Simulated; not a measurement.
# Cost against accuracy in the optics of ZnCu2SnSe4

Settings are changed, step by step, from a base run on ZnCu2SnSe4.

Main program and level: unnamed code; DFT, PBE, plane-wave PAW, default files, scalar-relativistic, independent-particle optical response without local fields.

### Step 1. Starting point

It takes space group I-4 (No. 82, tetragonal). The conventional cell has a = 5.771 Å, b = 5.771 Å, c = 11.480 Å, α = 90.00°, β = 90.00°, γ = 90.00°. Nearest to Sn lie 4 Se at 2.62 Å. Nearest to Se lie 2 Cu at 2.44 Å and 1 Zn at 2.49 Å and 1 Sn at 2.62 Å. Zn has 4 Se at 2.49 Å nearest. Nearest to Cu lie 4 Se at 2.44 Å. Nearest to Cu lie 4 Se at 2.44 Å. Farther neighbours and most contacts between anions are not listed.

As a file:

```cif
data_structure
_symmetry_space_group_name_H-M 'I-4'
_symmetry_Int_Tables_number 82
_cell_length_a 5.7713
_cell_length_b 5.7713
_cell_length_c 11.4797
_cell_angle_alpha 90.000
_cell_angle_beta 90.000
_cell_angle_gamma 90.000
_cell_volume 382.36
loop_
_atom_site_label
_atom_site_type_symbol
_atom_site_symmetry_multiplicity
_atom_site_Wyckoff_symbol
_atom_site_fract_x
_atom_site_fract_y
_atom_site_fract_z
_atom_site_occupancy
Sn1 Sn 2 b 0.50000 0.50000 0.00000 1
Se1 Se 8 g 0.75973 0.23349 0.12998 1
Zn1 Zn 2 c 0.00000 0.50000 0.25000 1
Cu1 Cu 2 a 0.00000 0.00000 0.00000 1
Cu2 Cu 2 d 0.50000 0.00000 0.25000 1
```

### Step 2. Spectrum

With the density converged, the vertical transitions are summed over the zone.

The input, input.yaml:

```yaml
crystal:
  lattice:
    - [-2.885637, 2.885637, 5.739831]
    - [2.885637, -2.885637, 5.739831]
    - [2.885637, 2.885637, -5.739831]
  atoms:
    - { symbol: Sn, position: [0.5, 0.5, 0.0] }
    - { symbol: Se, position: [0.363466, 0.889713, 0.99322] }
    - { symbol: Se, position: [0.896493, 0.370246, 0.00678] }
    - { symbol: Se, position: [0.110287, 0.103507, 0.473753] }
    - { symbol: Se, position: [0.629754, 0.636534, 0.526247] }
    - { symbol: Zn, position: [0.75, 0.25, 0.5] }
    - { symbol: Cu, position: [0.0, 0.0, 0.0] }
    - { symbol: Cu, position: [0.25, 0.75, 0.5] }
kpoints:
  mp_grid: { grid: [6, 6, 6] }
scf:
  occupations: { method: fermi_dirac, width: 0.05 }
hamiltonian:
  xc: pbe
  pseudopotentials: { kind: paw }
output:
  optics:
    e_range: [0, 14]
    de: 0.05
    sigma: 0.15
    drude_damping: 0.03
    nscf_kmesh: { grid: [6, 6, 6] }
    bands: { spectra_wanted_up_to: 14 }
```

The run is started by

```bash
> dft run input.yaml --threads 4 --pin off --max-ram 8192MiB --backend cpu --events-out ev --progress --plain --runs-dir out
```

Numbers of over 12 decimals in the logs are rounded to 6 here.

The log of the run:

```text
[...]
Crystal: 8 atoms, lattice volume = 191.180 Å³
Basis set: ecut = 420 eV, 3739 PW (Γ)
Bands: 77, of which v1, the nominal top of the filled ones, is band 64 counted from 1 (63 counted from 0)
[...]
Space group: I-4 (ITA 82), of the structure as read, at distance tolerance 5.8e-5 Å
k-points: 36 of 216 (time reversal used)
[...]
preconditioner: auto → Resta (q_TF=auto, 2.552 Å⁻¹)  ε∞=4.8  [insulator: Δε(μ)=0.151 eV  Ē_g=11.724 eV  σ=0.050 eV  W_gap=0.60  n_scr=60 (ndim 8)  ℏωp=22.8 eV  f_vac=0.138  D(μ)=0.23/eV (n_scr^D=0)  ε∞_Penn≈4.8]
[...]
SCF 1 converged in 14 iterations: F = -44473.043465 eV  dr2 = 4.91e-12
[...]
SCF converged after 14 iterations
Free energy (F): -44473.043465 eV
[...]
Fermi energy:    8.230203 eV
[...]
(head of the table of spectra)
# intraband_term = drude
# n_periodic_directions = 3
# eps1_interband_at_0(xx yy zz xy xz yz) = 21.827391 21.827391 20.913518 0.000000 0.000000 0.000000
# eps1_interband_at_0_completed(xx yy zz) = 21.922955 21.922955 21.009049
# k_sum = mesh_cells
# eps2_relative_error = 0.0004
# drude_weight_relative_error = 0.0048
# eps1_interband_at_0_relative_error = 0.0089
# f_sum_interband_n_eff(xx yy zz) = 42.838791 42.838791 42.863347
# f_sum_interband_n_eff_momentum_only(xx yy zz) = 35.821333 35.821333 35.800163
# fermi_ev = 8.282150
# fermi_mp_grid = 6 6 6
# fermi_mp_shift = 0 0 0
# occupation_method = fermi_dirac
# smearing_width_ev = 5e-2
# drude_damping_ev = 3e-2
# drude_plasma_energy_squared_ev2(xx yy zz xy xz yz) = 0.147480 0.147480 0.138367 -0.000000 -0.000000 0.000000
# drude_plasma_energy_ev(xx yy zz) = 0.384031 0.384031 0.371977
# f_sum_intraband_n_eff(xx yy zz) = 0.020448 0.020448 0.019185
# f_sum_n_eff(xx yy zz) = 42.859239 42.859239 42.882532 of n_electrons = 128.000000
```

The job ended after 7.8 min (4 threads of Intel Xeon 6975P-C (Granite Rapids), shared host; peak memory 3.1 GiB; 17 min of CPU time).

Numbers from this step:

| Item | Value |
| --- | --- |
| main peak of the optical conductivity above 1 eV, first axis | 5.866 eV |
| Drude plasma energy, first axis | 0.3840 eV |
| bands summed | 130 |
| spectra valid up to | 23.08 eV |
| program's estimate of the k-sum error in Im epsilon | 0.04 % |
| electrons in the f-sum | 42.86 |

The Im ε has structure finer than the step of the table below, so its rows give means over 0.5 eV, whole bins alone (the curve runs from 0.3 to 14 eV). Peaks (eV: height): E ∥ x or y 1.10: 15.8, 3.95: 10.4, 5.85: 9.92; E ∥ z 1.10: 13.2, 3.55: 10.7, 5.70: 11.7.

The Im ε by photon energy; means over each step:

```csv
photon energy (eV),E ∥ x or y,E ∥ z
1.0,12.4,11.0
1.5,7.83,7.38
2.0,4.56,4.78
2.5,5.01,5.77
3.0,6.68,5.63
3.5,7.75,9.53
4.0,9.70,7.94
4.5,7.36,5.34
5.0,7.53,7.20
5.5,8.61,10.8
6.0,9.40,9.70
6.5,7.83,6.79
7.0,5.95,5.82
7.5,5.28,4.89
8.0,4.40,4.90
8.5,3.57,3.95
9.0,3.01,3.27
9.5,2.63,2.78
10.0,2.22,2.18
10.5,1.77,1.77
11.0,1.37,1.44
11.5,1.20,1.17
12.0,1.04,0.997
12.5,0.901,0.917
13.0,0.818,0.870
13.5,0.733,0.765
```

### Step 3. Functional LDA

Another local or semilocal functional on the same cell shows how much of the result is the choice of functional.

This step: DFT, LDA, plane-wave PAW, default files, scalar-relativistic, independent-particle optical response without local fields.

input.yaml: that of step 2 with these lines changed.

```diff
@@ -19,3 +19,3 @@
 hamiltonian:
-  xc: pbe
+  xc: lda
   pseudopotentials: { kind: paw }
```

The log of the run:

```text
[...]
Crystal: 8 atoms, lattice volume = 191.180 Å³
Basis set: ecut = 420 eV, 3739 PW (Γ)
Bands: 77, of which v1, the nominal top of the filled ones, is band 64 counted from 1 (63 counted from 0)
[...]
k-points: 36 of 216 (time reversal used)
[...]
SCF 1 converged in 17 iterations: F = -43772.834149 eV  dr2 = 3.44e-12
[...]
SCF converged after 17 iterations
Free energy (F): -43772.834149 eV
[...]
Fermi energy:    7.839343 eV
[...]
(head of the table of spectra)
# intraband_term = drude
# n_periodic_directions = 3
[...]
# eps1_interband_at_0_completed(xx yy zz) = 24.696479 24.696479 23.287185
# k_sum = mesh_cells
# eps2_relative_error = 0.0004
# drude_weight_relative_error = 0.0069
# eps1_interband_at_0_relative_error = 0.0080
# f_sum_interband_n_eff(xx yy zz) = 42.804714 42.804714 42.831385
# f_sum_interband_n_eff_momentum_only(xx yy zz) = 35.833868 35.833868 35.816880
# fermi_ev = 7.882804
# fermi_mp_grid = 6 6 6
# fermi_mp_shift = 0 0 0
# occupation_method = fermi_dirac
# smearing_width_ev = 5e-2
# drude_damping_ev = 3e-2
[...]
# drude_plasma_energy_ev(xx yy zz) = 0.458345 0.458345 0.433954
# f_sum_intraband_n_eff(xx yy zz) = 0.029128 0.029128 0.026111
# f_sum_n_eff(xx yy zz) = 42.833842 42.833842 42.857495 of n_electrons = 128.000000
```

Run time: 8.5 min. Hardware: 4 threads; peak memory 3.1 GiB.

This step gave:

```
main peak of the optical conductivity above 1 eV, first axis : 5.750 eV
Drude plasma energy, first axis                              : 0.4583 eV
spectra valid up to                                          : 23.02 eV
electrons in the f-sum                                       : 42.83
```

The Im ε, E ∥ x or y has structure finer than the step of the table below, so its rows give means over 0.5 eV, whole bins alone (the curve runs from 0.3 to 14 eV). Peaks (eV: height): base run 1.10: 15.8, 3.95: 10.4, 5.85: 9.92; functional LDA 1.05: 17.3, 3.90: 10.9, 5.70: 9.96.

The runs together, line E ∥ x or y. Table of Im ε, E ∥ x or y by photon energy; means over each step:

| photon energy (eV) | base run | functional LDA |
| --- | --- | --- |
| 1.0 | 12.4 | 14.1 |
| 1.5 | 7.83 | 7.75 |
| 2.0 | 4.56 | 4.67 |
| 2.5 | 5.01 | 6.13 |
| 3.0 | 6.68 | 7.13 |
| 3.5 | 7.75 | 8.18 |
| 4.0 | 9.70 | 9.93 |
| 4.5 | 7.36 | 7.59 |
| 5.0 | 7.53 | 8.09 |
| 5.5 | 8.61 | 9.04 |
| 6.0 | 9.40 | 9.14 |
| 6.5 | 7.83 | 7.42 |
| 7.0 | 5.95 | 5.81 |
| 7.5 | 5.28 | 5.25 |
| 8.0 | 4.40 | 4.11 |
| 8.5 | 3.57 | 3.43 |
| 9.0 | 3.01 | 2.90 |
| 9.5 | 2.63 | 2.53 |
| 10.0 | 2.22 | 2.13 |
| 10.5 | 1.77 | 1.70 |
| 11.0 | 1.37 | 1.31 |
| 11.5 | 1.20 | 1.15 |
| 12.0 | 1.04 | 1.00 |
| 12.5 | 0.901 | 0.861 |
| 13.0 | 0.818 | 0.780 |
| 13.5 | 0.733 | 0.709 |

The conductivity's main peak above 1 eV goes from 5.87 to 5.75 eV and the Drude plasma energy along the first axis goes from 0.384 to 0.458 eV, at about the same cost.

### Step 4. Functional r2SCAN

One rung up from the GGA: a meta-GGA.

This step: DFT, r2SCAN, plane-wave PAW, default files, scalar-relativistic, independent-particle optical response without local fields.

input.yaml: that of step 3 with these lines changed.

```diff
@@ -19,3 +19,3 @@
 hamiltonian:
-  xc: lda
+  xc: r2scan
   pseudopotentials: { kind: paw }
```

The log of the run:

```text
Engine: dft, x86_64-unknown-linux-gnu
Pseudopotentials: kind: paw
Pseudopotential: Sn, paw, valence charge 14, recommended cutoff 500 eV (meta_gga), Sn.paw
Pseudopotential: Se, paw, valence charge 16, recommended cutoff 500 eV (meta_gga), Se.paw
Pseudopotential: Zn, paw, valence charge 12, recommended cutoff 500 eV (meta_gga), Zn.paw
Pseudopotential: Cu, paw, valence charge 19, recommended cutoff 500 eV (meta_gga), Cu.paw
Functional definition: r2SCAN
  parameter k0 = 0.174
  parameter k1 = 0.065
  parameter a1 = 4.9479
  exchange = r2scan_x(k0 = k0, k1 = k1, a1 = a1)
  correlation = r2scan_c
Crystal: 8 atoms, lattice volume = 191.180 Å³
Basis set: ecut = 500 eV, 4893 PW (Γ), exchange–correlation on 216×216×216 points (64 copies of the dense FFT grid, shifted against one another)
Bands: 77, of which v1, the nominal top of the filled ones, is band 64 counted from 1 (63 counted from 0)
Symmetry: 4 space group operations
[... 1 set-up line left out ...]
k-points: 36 of 216 (time reversal used)
Non-local potential: Sn, projectors of the file, l = 0: 2, l = 1: 2, l = 2: 2, l = 3: 2
Non-local potential: Se, projectors of the file, l = 0: 2, l = 1: 2, l = 2: 3, l = 3: 1
Non-local potential: Zn, projectors of the file, l = 0: 2, l = 1: 2, l = 2: 3, l = 3: 1
Non-local potential: Cu, projectors of the file, l = 0: 3, l = 1: 2, l = 2: 3, l = 3: 1
PAW form: soft (Blöchl's): semilocal exchange-correlation on the pseudo side does not see the compensation charge
PAW frozen core: Sn, regenerated for the run's functional (the file was generated under x = pbe(κ = 0.804, μ = 0.219515), c = pbe(β = 0.066725))
PAW frozen core: Se, regenerated for the run's functional (the file was generated under x = pbe(κ = 0.804, μ = 0.219515), c = pbe(β = 0.066725))
PAW frozen core: Zn, regenerated for the run's functional (the file was generated under x = pbe(κ = 0.804, μ = 0.219515), c = pbe(β = 0.066725))
PAW frozen core: Cu, regenerated for the run's functional (the file was generated under x = pbe(κ = 0.804, μ = 0.219515), c = pbe(β = 0.066725))
PAW one-centre angular grid: Sn, 590 points (default); XC on 249 of its mesh's 2787 points in the sphere
PAW one-centre angular grid: Se, 590 points (default); XC on 160 Gauss nodes
PAW one-centre angular grid: Zn, 590 points (default); XC on 261 of its mesh's 2673 points in the sphere
PAW one-centre angular grid: Cu, 590 points (default); XC on 160 Gauss nodes
Initial density: superposition of atomic densities (neutral atoms: chi_scale 0, normalization atom), corrected by the library's trained network
Initial wavefunctions: pseudopotential atomic-orbital guess
Functional: x = r2scan, c = r2scan; τ floored in thin density (d = 2e-4 eV/Å³)
SCF iter   1: F=—  HF=-44543.130755 eV  |F-HF|=—  |Δ(HF+E_count)|=         —  Δρ=2.22e-2  dr2=6.23e-1  dr2_τ=1.43e-2  ethr=1.77e-3  ⟨swp⟩=6.0  Hψ=10116  notcnv=0  defer=31
preconditioner: auto → Resta (q_TF=auto, 2.552 Å⁻¹)  ε∞=4.3  [insulator: Δε(μ)=0.162 eV  Ē_g=12.457 eV  σ=0.050 eV  W_gap=0.61  n_scr=60 (ndim 8)  ℏωp=22.8 eV  f_vac=0.139  D(μ)=0.09/eV (n_scr^D=0)  ε∞_Penn≈4.3]
SCF iter   2: F=—  HF=-44543.157660 eV  |F-HF|=—  |Δ(HF+E_count)|=   2.69e-2  Δρ=1.87e-2  dr2=4.29e-1  dr2_τ=3.81e-3  ethr=4.86e-4  ⟨swp⟩=2.3  Hψ=5761  notcnv=0  defer=240
SCF iter   3: F=—  HF=-44543.057705 eV  |F-HF|=—  |Δ(HF+E_count)|=   1.00e-1  Δρ=5.99e-3  dr2=4.99e-2  dr2_τ=2.97e-4  ethr=3.35e-4  ⟨swp⟩=2.0  Hψ=4993  notcnv=0  defer=240
SCF iter   4: F=—  HF=-44543.051777 eV  |F-HF|=—  |Δ(HF+E_count)|=   5.93e-3  Δρ=1.59e-3  dr2=2.95e-3  dr2_τ=5.46e-5  ethr=3.90e-5  ⟨swp⟩=1.9  Hψ=3552  notcnv=0  defer=240
SCF iter   5: F=—  HF=-44543.051273 eV  |F-HF|=—  |Δ(HF+E_count)|=   5.05e-4  Δρ=6.89e-4  dr2=7.35e-4  dr2_τ=5.91e-6  ethr=2.31e-6  ⟨swp⟩=2.0  Hψ=3503  notcnv=0  defer=240
SCF iter   6: F=—  HF=-44543.051505 eV  |F-HF|=—  |Δ(HF+E_count)|=   2.32e-4  Δρ=4.18e-4  dr2=2.31e-4  dr2_τ=3.08e-6  ethr=5.74e-7  ⟨swp⟩=2.0  Hψ=3259  notcnv=0  defer=240
SCF iter   7: F=—  HF=-44543.051566 eV  |F-HF|=—  |Δ(HF+E_count)|=   6.12e-5  Δρ=5.47e-4  dr2=3.98e-4  dr2_τ=1.91e-6  ethr=1.80e-7  ⟨swp⟩=2.0  Hψ=4837  notcnv=0  defer=240
SCF iter   8: F=—  HF=-44543.051501 eV  |F-HF|=—  |Δ(HF+E_count)|=   6.42e-5  Δρ=1.90e-4  dr2=5.29e-5  dr2_τ=3.71e-7  ethr=1.80e-7  ⟨swp⟩=2.0  Hψ=3072  notcnv=0  defer=240
SCF iter   9: F=—  HF=-44543.051504 eV  |F-HF|=—  |Δ(HF+E_count)|=   2.26e-6  Δρ=2.75e-5  dr2=1.31e-6  dr2_τ=1.56e-8  ethr=4.13e-8  ⟨swp⟩=2.0  Hψ=3188  notcnv=0  defer=240
SCF iter  10: F=—  HF=-44543.051560 eV  |F-HF|=—  |Δ(HF+E_count)|=   5.60e-5  Δρ=6.02e-6  dr2=9.26e-8  dr2_τ=7.14e-10  ethr=1.02e-9  ⟨swp⟩=2.0  Hψ=3505  notcnv=0  defer=240
SCF iter  11: F=—  HF=-44543.051560 eV  |F-HF|=—  |Δ(HF+E_count)|=   3.17e-8  Δρ=2.52e-6  dr2=1.07e-8  dr2_τ=9.12e-11  ethr=7.23e-11  ⟨swp⟩=2.1  Hψ=3334  notcnv=0  defer=240
SCF iter  12: F=—  HF=-44543.051560 eV  |F-HF|=—  |Δ(HF+E_count)|=   4.34e-9  Δρ=3.78e-6  dr2=1.88e-8  dr2_τ=8.65e-11  ethr=8.33e-12  ⟨swp⟩=2.0  Hψ=4837  notcnv=0  defer=240
SCF iter  13: F=—  HF=-44543.051560 eV  |F-HF|=—  |Δ(HF+E_count)|=   3.46e-9  Δρ=5.61e-7  dr2=4.12e-10  dr2_τ=1.21e-11  ethr=8.33e-12  ⟨swp⟩=2.0  Hψ=4729  notcnv=0  defer=240
SCF iter  14: F=—  HF=-44543.051560 eV  |F-HF|=—  |Δ(HF+E_count)|=  3.64e-11  Δρ=1.35e-7  dr2=3.03e-11  dr2_τ=7.20e-13  ethr=1.00e-12  ⟨swp⟩=2.0  Hψ=3268  notcnv=0  defer=240
SCF iter  15: F=—  HF=-44543.051560 eV  |F-HF|=—  |Δ(HF+E_count)|=  3.64e-11  Δρ=1.44e-7  dr2=2.35e-11  dr2_τ=1.96e-13  ethr=1.00e-12  ⟨swp⟩=9.3  Hψ=11183  notcnv=0
SCF iter  16: F=-44543.051560 eV  HF=-44543.051560 eV  |F-HF|=1.46e-11  |Δ(HF+E_count)|=  7.28e-12  Δρ=7.33e-8  dr2=7.14e-12  dr2_τ=4.85e-14  ethr=1.00e-12  ⟨swp⟩=2.6  Hψ=7260  notcnv=0
SCF 1 converged in 16 iterations: F = -44543.051560 eV  dr2 = 7.14e-12
[...]
NSCF: frozen V_eff on 36 k-points
```

Run time: 29 min. Hardware: 4 threads; peak memory 4 GiB.

The run was cut off at the time limit after its SCF cycle had converged; no result of it is taken.

### Step 5. Summary of results

| Property | Result |
| --- | --- |
| main peak of the optical conductivity above 1 eV, first axis | 5.87 eV |
| Drude plasma energy, first axis | 0.384 eV |

In words: The Drude plasma energy along the first axis moves in “functional LDA” (+19 %). In the base run ε includes the program's bounded estimate of what the bands above those summed add. The carriers' damping of 0.03 eV is typed, not computed; at 0.8 eV the carriers give 0 % of Im ε along the first axis; the rest comes from the sum over bands, which at low energy also holds close bands and the noise of the mesh. The run has no spin polarisation; magnetic order or correlation, untested here, could change the spectrum. Spin-orbit coupling is left out although heavy atoms are present. The gap is so small that the smearing puts carriers across it; at a true gap they would be absent, and excitons are missing too. The Fermi-Dirac width of 0.05 eV acts as an electron temperature of 580 K in the carriers' term. Besides steps told in other documents, this task had 1 step that ran out of time; those not told in a step above aren't shown.

[Logs are printed without paths, hosts, clocks, repeated set-up lines and the standing remarks that a program may print on its own settings, such as how far it seeks lower states.]

[Hosts, paths, dates, database ids (printed as entryN), source tags and the programs' standing remarks are cut or masked in the printed files.]
